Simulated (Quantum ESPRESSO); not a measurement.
# NaF (Villiaumite): electronic free energy of the static lattice less the lowest against volume, fitted and tested on a withheld row

System: NaF (Villiaumite), 1 Na and 1 F in the cell, space group Fm-3m. From the study “NaF (Villiaumite): the optical phonon under strain”.

Method: DFT LDA, scalar-relativistic, plane waves, PseudoDojo norm-conserving pseudopotentials (Quantum ESPRESSO 7.5). Settings shared by all rows: cutoff 97 Ry, 8×8×8 k-mesh, fixed occupations, SCF threshold 1.00e-12 Ry.

Each row is one run; the cell is scaled evenly and the fractional positions agree within 0.0002.

Results; the value marked ? is withheld (times on 4 MPI ranks of Arm Neoverse V1, shared host):

```
volume (Å³/atom)  electronic free energy of the static lattice less the lowest (meV/atom)   time
          10.722                                                                    8.909  4.1 s
          11.065                                                                    2.117  4.2 s
          11.407                                                                    0.000  4.5 s
          11.749                                                                        ?  4.6 s
          12.091                                                                    6.973  4.5 s
```

Q: Fit the rows given and predict the electronic free energy of the static lattice less the lowest at volume = 11.749 Å³/atom.

**Law.** Energy against volume follows the Birch–Murnaghan form, which is a polynomial in the Eulerian strain: second order (which fixes B′ at 4), a parabola in t = (V/11.407)^(−2/3) − 1. In symbols, E = c0 + c1 t + c2 t², with electronic free energy of the static lattice less the lowest in meV/atom.

**Fit.** Least squares on 4 rows gives c0 = -0.015066, c1 = 3.95824 and c2 = 4925.22.

```
volume (Å³/atom)          t  computed      fit  computed − fit
          10.722    0.04215     8.909   8.9022          0.0068
          11.065   0.020501     2.117   2.1361         -0.0191
          11.407          0     0.000  -0.0151          0.0151
          12.091  -0.038079     6.973   6.9758         -0.0028
```

The slope vanishes at t = -4.02e-4, so the minimum lies at V = 11.407 × (1 + t)^(−3/2) = 11.41 Å³/atom. There B = V d²E/dV² = (4/9)(1 + t)² (d²E/dt²) / V = 61.4 GPa.

**Prediction.** At volume = 11.749 Å³/atom, t = -0.019501, so the law predicts 1.7808 meV/atom. The computed value is 1.825 meV/atom, 0.0442 above the prediction. The row lies between fitted rows, so this is an interpolation.

[Host names and launcher messages were left out of these logs when they were recorded.]

[Logs are printed without paths, hosts, clocks, repeated set-up lines and the standing remarks that a program may print on its own settings, such as how far it seeks lower states.]

[Hosts, paths, dates, database ids (printed as entryN), source tags and the programs' standing remarks are cut or masked in the printed files.]
